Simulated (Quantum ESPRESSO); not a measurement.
**SrMn2P2: where do free moments turn?**

Wanted: energies and final angles of several spin textures of SrMn2P2

Calculated with Quantum ESPRESSO 7.5; LDA; plane waves with GBRV 1.5 LDA potentials, no spin-orbit coupling.

### Step 1. The structure

It takes space group P-3m1 (No. 164, trigonal). Conventional cell: a = 3.852 Å, b = 3.852 Å, c = 7.126 Å, α = 90.00°, β = 90.00°, γ = 120.00°. Nearest to Sr lie 6 P at 3.06 Å. Mn has 4 P at 2.27 to 2.32 Å nearest. Nearest to P lie 4 Mn at 2.27 to 2.32 Å and 3 Sr at 3.06 Å. Farther neighbours are not listed.

The cell comes from Materials Project 2023-11-01, a database of computed structures, and need not be the stable phase.

### Step 2. Start 1: collinear parallel

pw.in

```
&CONTROL
  calculation = 'scf'
  prefix = 'pwscf'
  outdir = './tmp'
  pseudo_dir = './pseudo'
  disk_io = 'nowf'
/
&SYSTEM
  ibrav = 0
  nat = 5
  ntyp = 3
  ecutwfc = 34
  ecutrho = 238
  nbnd = 68
  occupations = 'smearing'
  smearing = 'fd'
  degauss = 0.00734986
  noncolin = .true.
  starting_magnetization(1) = 0
  starting_magnetization(2) = 0.2333
  angle1(2) = 0
  angle2(2) = 0
  starting_magnetization(3) = 0
/
&ELECTRONS
  conv_thr = 5d-08
  electron_maxstep = 150
  mixing_beta = 0.3
/
ATOMIC_SPECIES
Sr     87.6200 sr_lda_v1.uspp.F.UPF
Mn     54.9380 mn_lda_v1.5.uspp.F.UPF
P      30.9738 p_lda_v1.5.uspp.F.UPF
CELL_PARAMETERS angstrom
   3.8517263772    0.0000000000    0.0000000000
  -1.9258631886    3.3356928911    0.0000000000
   0.0000000000    0.0000000000    7.1257470000
ATOMIC_POSITIONS crystal
Sr      0.0000000000    0.0000000000    0.0000000000
Mn      0.6666666700    0.3333333300    0.3877740000
Mn      0.3333333300    0.6666666700    0.6122260000
P       0.6666666700    0.3333333300    0.7059410000
P       0.3333333300    0.6666666700    0.2940590000
K_POINTS automatic
5 5 3 0 0 0
```

The run is started by

```console
> OMP_NUM_THREADS=1 mpirun -n 4 pw.x -nk 4 -in pw.in > pw.out
```

Log:

```text
Program PWSCF v.7.5 starts

     Message from routine setup:
     using ibrav=0 with symmetry is DISCOURAGED, use correct ibrav instead

     K-points division:     npool     =       4
     Subspace diagonalization in iterative solution of the eigenvalue problem:

     bravais-lattice index     =            0
     lattice parameter (alat)  =       7.2787  a.u.
     unit-cell volume          =     617.8293 (a.u.)^3
     number of atoms/cell      =            5
     number of atomic types    =            3
     number of electrons       =        50.00
     number of Kohn-Sham states=           68
     kinetic-energy cutoff     =      34.0000  Ry
     charge density cutoff     =     238.0000  Ry
     scf convergence threshold =      5.0E-08
     mixing beta               =       0.3000
     number of iterations used =            8  plain     mixing
     Exchange-correlation=  SLA  PZ   NOGX NOGC
                           (   1   1   0   0   0   0   0)
     Noncollinear calculation without spin-orbit

     celldm(1)=   7.278708  celldm(2)=   0.000000  celldm(3)=   0.000000
     celldm(4)=   0.000000  celldm(5)=   0.000000  celldm(6)=   0.000000

     crystal axes: (cart. coord. in units of alat)
               a(1) = (   1.000000   0.000000   0.000000 )
               a(2) = (  -0.500000   0.866025   0.000000 )
               a(3) = (   0.000000   0.000000   1.850014 )

     reciprocal axes: (cart. coord. in units 2 pi/alat)
               b(1) = (  1.000000  0.577350 -0.000000 )
               b(2) = (  0.000000  1.154701  0.000000 )
               b(3) = (  0.000000 -0.000000  0.540537 )

     PseudoPot. # 1 for Sr read from file:
     sr_lda_v1.uspp.F.UPF
     Pseudo is Ultrasoft + core correction, Zval = 10.0

     PseudoPot. # 2 for Mn read from file:
     mn_lda_v1.5.uspp.F.UPF
     Pseudo is Ultrasoft + core correction, Zval = 15.0

     PseudoPot. # 3 for P  read from file:
     p_lda_v1.5.uspp.F.UPF
     Pseudo is Ultrasoft + core correction, Zval =  5.0

     atomic species   valence    mass     pseudopotential
     Sr               10.00    87.62000     Sr( 1.00)
     Mn               15.00    54.93800     Mn( 1.00)
     P                 5.00    30.97380     P ( 1.00)

     12 Sym. Ops., with inversion, found

   Cartesian axes

     site n.     atom                  positions (alat units)
         1        Sr     tau(   1) = (   0.0000000   0.0000000   0.0000000  )
         2        Mn     tau(   2) = (   0.5000000   0.2886751   0.7173873  )
         3        Mn     tau(   3) = (  -0.0000000   0.5773503   1.1326266  )
         4        P      tau(   4) = (   0.5000000   0.2886751   1.3060006  )
         5        P      tau(   5) = (  -0.0000000   0.5773503   0.5440132  )

     number of k points=    12  Fermi-Dirac smearing, width (Ry)=  0.0073
                       cart. coord. in units 2pi/alat
        k(    1) = (   0.0000000   0.0000000   0.0000000), wk =   0.0133333
        k(    2) = (   0.0000000   0.0000000   0.1801788), wk =   0.0266667
        k(    3) = (   0.0000000   0.2309401   0.0000000), wk =   0.0800000
        k(    4) = (   0.0000000   0.2309401   0.1801788), wk =   0.0800000
        k(    5) = (   0.0000000   0.4618802   0.0000000), wk =   0.0800000
        [... 7 further k-points ...]

     Dense  grid:    38329 G-vectors     FFT dimensions: (  36,  36,  72)

     Smooth grid:    16591 G-vectors     FFT dimensions: (  27,  27,  50)

     Check: negative core charge=   -0.000017
     Generating pointlists ...
     new r_m :   0.3272 (alat units)  2.3818 (a.u.) for type    1
     new r_m :   0.2428 (alat units)  1.7673 (a.u.) for type    2
     new r_m :   0.2428 (alat units)  1.7673 (a.u.) for type    3

     Initial potential from superposition of free atoms

     starting charge      48.9725, renormalised to      50.0000

     negative rho (up, down):  6.586E-02 0.000E+00

 ==============================================================================
     atom number    1 relative position :    0.0000   0.0000   0.0000
     charge :     8.445650  (integrated on a sphere of radius 0.327)
     magnetization :          0.000000    0.000000    0.007443
     magnetization/charge:    0.000000    0.000000    0.000881
     polar coord.: r, theta, phi [deg] :     0.007443    0.000000  360.000000

 ==============================================================================

 ==============================================================================
     atom number    2 relative position :    0.5000   0.2887   0.7174
     charge :    13.050514  (integrated on a sphere of radius 0.243)
     magnetization :          0.000000    0.000000    2.984830
     magnetization/charge:    0.000000    0.000000    0.228714
     polar coord.: r, theta, phi [deg] :     2.984830    0.000000  360.000000

 ==============================================================================

 ==============================================================================
     atom number    3 relative position :   -0.0000   0.5774   1.1326
     charge :    13.050514  (integrated on a sphere of radius 0.243)
     magnetization :          0.000000    0.000000    2.984830
     magnetization/charge:    0.000000    0.000000    0.228714
     polar coord.: r, theta, phi [deg] :     2.984830    0.000000  360.000000

 ==============================================================================

 ==============================================================================
     atom number    4 relative position :    0.5000   0.2887   1.3060
     charge :     2.638299  (integrated on a sphere of radius 0.243)
     magnetization :          0.000000    0.000000    0.042877
     magnetization/charge:    0.000000    0.000000    0.016252
     polar coord.: r, theta, phi [deg] :     0.042877    0.000000  360.000000

 ==============================================================================

 ==============================================================================
     atom number    5 relative position :   -0.0000   0.5774   0.5440
     charge :     2.638299  (integrated on a sphere of radius 0.243)
     magnetization :          0.000000    0.000000    0.042877
     magnetization/charge:    0.000000    0.000000    0.016252
     polar coord.: r, theta, phi [deg] :     0.042877    0.000000  360.000000

 ==============================================================================
     Starting wfcs are   94 randomized atomic wfcs

     Self-consistent Calculation

     iteration #  1     ecut=    34.00 Ry     beta= 0.30
     Davidson diagonalization with overlap
     ethr =  1.00E-02,  avg # of iterations =  3.2

     negative rho (up, down):  6.551E-02 0.000E+00

     total energy              =    -523.58013800 Ry
     estimated scf accuracy    <       1.71407941 Ry

     total magnetization       =     0.00    -0.00     4.50 Bohr mag/cell
     absolute magnetization    =     4.86 Bohr mag/cell

     iteration #  2     ecut=    34.00 Ry     beta= 0.30
     Davidson diagonalization with overlap
     ethr =  3.43E-03,  avg # of iterations =  2.8

     negative rho (up, down):  6.555E-02 0.000E+00

     total energy              =    -523.72846777 Ry
     estimated scf accuracy    <       1.14793947 Ry

     total magnetization       =    -0.00     0.00     4.44 Bohr mag/cell
     absolute magnetization    =     5.02 Bohr mag/cell

     [... further iterations left out ...]

     iteration # 12     ecut=    34.00 Ry     beta= 0.30
     Davidson diagonalization with overlap
     ethr =  1.60E-08,  avg # of iterations =  2.6

     negative rho (up, down):  6.708E-02 0.000E+00

     total energy              =    -523.94861175 Ry
     estimated scf accuracy    <       0.00000035 Ry

     total magnetization       =     0.00    -0.00     3.74 Bohr mag/cell
     absolute magnetization    =     4.15 Bohr mag/cell

     iteration # 13     ecut=    34.00 Ry     beta= 0.30
     Davidson diagonalization with overlap
     ethr =  7.09E-10,  avg # of iterations =  4.0

     negative rho (up, down):  6.708E-02 0.000E+00

 ==============================================================================
     atom number    1 relative position :    0.0000   0.0000   0.0000
     charge :     8.088933  (integrated on a sphere of radius 0.327)
     magnetization :         -0.000000    0.000000   -0.001791
     magnetization/charge:   -0.000000    0.000000   -0.000221
     polar coord.: r, theta, phi [deg] :     0.001791  180.000000  360.000000

 ==============================================================================

 ==============================================================================
     atom number    2 relative position :    0.5000   0.2887   0.7174
     charge :    12.841030  (integrated on a sphere of radius 0.243)
     magnetization :         -0.000000    0.000000    1.772964
     magnetization/charge:   -0.000000    0.000000    0.138070
     polar coord.: r, theta, phi [deg] :     1.772964    0.000000  360.000000

 ==============================================================================

 ==============================================================================
     atom number    3 relative position :   -0.0000   0.5774   1.1326
     charge :    12.841030  (integrated on a sphere of radius 0.243)
     magnetization :         -0.000000    0.000000    1.772964
     magnetization/charge:   -0.000000    0.000000    0.138070
     polar coord.: r, theta, phi [deg] :     1.772964    0.000000  360.000000

 ==============================================================================

 ==============================================================================
     atom number    4 relative position :    0.5000   0.2887   1.3060
     charge :     2.662701  (integrated on a sphere of radius 0.243)
     magnetization :         -0.000000    0.000000   -0.064145
     magnetization/charge:   -0.000000    0.000000   -0.024090
     polar coord.: r, theta, phi [deg] :     0.064145  180.000000  360.000000

 ==============================================================================

 ==============================================================================
     atom number    5 relative position :   -0.0000   0.5774   0.5440
     charge :     2.662701  (integrated on a sphere of radius 0.243)
     magnetization :         -0.000000    0.000000   -0.064145
     magnetization/charge:   -0.000000    0.000000   -0.024090
     polar coord.: r, theta, phi [deg] :     0.064145  180.000000  360.000000

 ==============================================================================

     End of self-consistent calculation

     [... lines left out ...]
     the Fermi energy is    10.5873 ev

!    total energy              =    -523.94861187 Ry
     estimated scf accuracy    <       0.00000004 Ry
     smearing contrib. (-TS)   =      -0.00927417 Ry
     internal energy E=F+TS    =    -523.93933770 Ry

     The total energy is F=E-TS. E is the sum of the following terms:
     one-electron contribution =    -350.03011353 Ry
     hartree contribution      =     193.80032846 Ry
     xc contribution           =     -82.68962518 Ry
     ewald contribution        =    -285.01992746 Ry

     total magnetization       =     0.00    -0.00     3.73 Bohr mag/cell
     absolute magnetization    =     4.15 Bohr mag/cell

     convergence has been achieved in  13 iterations

=------------------------------------------------------------------------------=
   JOB DONE.
=------------------------------------------------------------------------------=
```

Run time: 31 s. Hardware: 4 MPI ranks of Arm Neoverse V1, shared host; peak memory 0.53 GiB; 2.1 min of CPU time.

Spin moment in the atom's sphere by atom:

```
atom  x (μB)  y (μB)  z (μB)  size
 Sr1    0.00    0.00    0.00  0.00
 Mn2    0.00    0.00    1.77  1.77
 Mn3    0.00    0.00    1.77  1.77
  P4    0.00    0.00   -0.06  0.06
  P5    0.00    0.00   -0.06  0.06
```

This step gave:

* smearing term TS: 0.1262 eV
* magnetization: 0, 0, 3.734 μB
* absolute magnetization: 4.149 μB
* final state: ferromagnetic

### Step 3. Start 2: random 2

pw.in: that of step 2 with these lines changed.

```diff
@@ -10,3 +10,3 @@
   nat = 5
-  ntyp = 3
+  ntyp = 4
   ecutwfc = 34
@@ -20,5 +20,9 @@
   starting_magnetization(2) = 0.2333
-  angle1(2) = 0
-  angle2(2) = 0
-  starting_magnetization(3) = 0
+  angle1(2) = 122.684
+  angle2(2) = -122.482
+  starting_magnetization(3) = 0.2333
+  angle1(3) = 133.556
+  angle2(3) = 132.763
+  starting_magnetization(4) = 0
+  nosym = .true.
 /
@@ -31,3 +35,4 @@
 Sr     87.6200 sr_lda_v1.uspp.F.UPF
-Mn     54.9380 mn_lda_v1.5.uspp.F.UPF
+Mn1    54.9380 mn_lda_v1.5.uspp.F.UPF
+Mn2    54.9380 mn_lda_v1.5.uspp.F.UPF
 P      30.9738 p_lda_v1.5.uspp.F.UPF
@@ -39,4 +44,4 @@
 Sr      0.0000000000    0.0000000000    0.0000000000
-Mn      0.6666666700    0.3333333300    0.3877740000
-Mn      0.3333333300    0.6666666700    0.6122260000
+Mn1     0.6666666700    0.3333333300    0.3877740000
+Mn2     0.3333333300    0.6666666700    0.6122260000
 P       0.6666666700    0.3333333300    0.7059410000
```

Log:

```text
     [... lines left out ...]
Program PWSCF v.7.5 starts
     [... lines left out ...]
     number of atoms/cell      =            5
     [... lines left out ...]
     number of electrons       =        50.00
     number of Kohn-Sham states=           68
     kinetic-energy cutoff     =      34.0000  Ry
     charge density cutoff     =     238.0000  Ry
     scf convergence threshold =      5.0E-08
     [... lines left out ...]
     Noncollinear calculation without spin-orbit
     [... lines left out ...]
     No symmetry found
     [... lines left out ...]
     number of k points=    75  Fermi-Dirac smearing, width (Ry)=  0.0073
     [... lines left out ...]
     iteration # 34     ecut=    34.00 Ry     beta= 0.30
     [... lines left out ...]
     atom number    1 relative position :    0.0000   0.0000   0.0000
     [... lines left out ...]
     magnetization :          0.001588    0.000298    0.002067
     [... lines left out ...]
     atom number    2 relative position :    0.5000   0.2887   0.7174
     [... lines left out ...]
     magnetization :         -0.957852   -0.961021   -1.186488
     [... lines left out ...]
     atom number    3 relative position :   -0.0000   0.5774   1.1326
     [... lines left out ...]
     magnetization :         -1.007730    0.591425   -1.372568
     [... lines left out ...]
     atom number    4 relative position :    0.5000   0.2887   1.3060
     [... lines left out ...]
     magnetization :          0.035244   -0.007951    0.047016
     [... lines left out ...]
     atom number    5 relative position :   -0.0000   0.5774   0.5440
     [... lines left out ...]
     magnetization :          0.034312    0.021030    0.043542
     [... lines left out ...]
     the Fermi energy is    10.5909 ev
!    total energy              =    -523.94842960 Ry
     estimated scf accuracy    <       0.00000003 Ry
     smearing contrib. (-TS)   =      -0.00982524 Ry
     [... lines left out ...]
     total magnetization       =    -2.07    -0.39    -2.70 Bohr mag/cell
     absolute magnetization    =     4.25 Bohr mag/cell
     convergence has been achieved in  34 iterations
```

Wall time 7.3 min (4 MPI ranks); peak memory 0.8 GiB; 29 min of CPU time.

Spin moment in the atom's sphere by atom:

```
atom  x (μB)  y (μB)  z (μB)  size
 Sr1    0.00    0.00    0.00  0.00
 Mn2   -0.96   -0.96   -1.19  1.80
 Mn3   -1.01    0.59   -1.37  1.80
  P4    0.04   -0.01    0.05  0.06
  P5    0.03    0.02    0.04  0.06
```

This step gave:

```
smearing term TS       : 0.1337 eV
magnetization          : -2.074, -0.39, -2.7 μB
absolute magnetization : 4.247 μB
final state            : non-collinear
```

### Step 4. Start 3: two sublattices 120 degrees apart

pw.in: that of step 3 with these lines changed.

```diff
@@ -20,9 +20,8 @@
   starting_magnetization(2) = 0.2333
-  angle1(2) = 122.684
-  angle2(2) = -122.482
+  angle1(2) = 90
+  angle2(2) = 0
   starting_magnetization(3) = 0.2333
-  angle1(3) = 133.556
-  angle2(3) = 132.763
+  angle1(3) = 90
+  angle2(3) = 120
   starting_magnetization(4) = 0
-  nosym = .true.
 /
```

Log:

```text
     [... lines left out ...]
Program PWSCF v.7.5 starts
     [... lines left out ...]
     number of atoms/cell      =            5
     [... lines left out ...]
     number of electrons       =        50.00
     number of Kohn-Sham states=           68
     kinetic-energy cutoff     =      34.0000  Ry
     charge density cutoff     =     238.0000  Ry
     scf convergence threshold =      5.0E-08
     [... lines left out ...]
     Noncollinear calculation without spin-orbit
     [... lines left out ...]
     No symmetry found
     [... lines left out ...]
     number of k points=    75  Fermi-Dirac smearing, width (Ry)=  0.0073
     [... lines left out ...]
     iteration # 34     ecut=    34.00 Ry     beta= 0.30
     [... lines left out ...]
     atom number    1 relative position :    0.0000   0.0000   0.0000
     [... lines left out ...]
     magnetization :          0.000010    0.000017   -0.000000
     [... lines left out ...]
     atom number    2 relative position :    0.5000   0.2887   0.7174
     [... lines left out ...]
     magnetization :          1.883000   -1.077694   -0.000024
     [... lines left out ...]
     atom number    3 relative position :   -0.0000   0.5774   1.1326
     [... lines left out ...]
     magnetization :         -1.875613    1.090626    0.000027
     [... lines left out ...]
     atom number    4 relative position :    0.5000   0.2887   1.3060
     [... lines left out ...]
     magnetization :          0.018561   -0.010938   -0.000000
     [... lines left out ...]
     atom number    5 relative position :   -0.0000   0.5774   0.5440
     [... lines left out ...]
     magnetization :         -0.018758    0.010592    0.000000
     [... lines left out ...]
     the Fermi energy is    10.6447 ev
!    total energy              =    -523.95071589 Ry
     estimated scf accuracy    <       0.00000004 Ry
     smearing contrib. (-TS)   =      -0.01018067 Ry
     [... lines left out ...]
     total magnetization       =     0.01     0.01     0.00 Bohr mag/cell
     absolute magnetization    =     5.10 Bohr mag/cell
     convergence has been achieved in  34 iterations
```

The job ended after 8 min (4 MPI ranks; peak memory 0.8 GiB).

Spin moment in the atom's sphere by atom:

```csv
atom,x (μB),y (μB),z (μB),size
Sr1,0.00,0.00,0.00,0.00
Mn2,1.88,-1.08,0.00,2.17
Mn3,-1.88,1.09,0.00,2.17
P4,0.02,-0.01,0.00,0.02
P5,-0.02,0.01,0.00,0.02
```

Read from the output:

| Item | Value |
| --- | --- |
| smearing term TS | 0.1385 eV |
| magnetization | 0.008, 0.014, 0 μB |
| absolute magnetization | 5.096 μB |
| final state | antiferromagnetic |

(Part 1 of 2 ends here.)

[Logs and program files are shortened in this print: banners, set-up blocks, solver, clock and traceback lines can be left out without a mark of their own.]

[Logs are printed without paths, hosts, clocks, repeated set-up lines and the standing remarks that a program may print on its own settings, such as how far it seeks lower states.]

[Hosts, paths, dates, database ids (printed as entryN), source tags and the programs' standing remarks are cut or masked in the printed files.]

[Where a cell is said to come from a database of computed structures, the database is the Materials Project.]
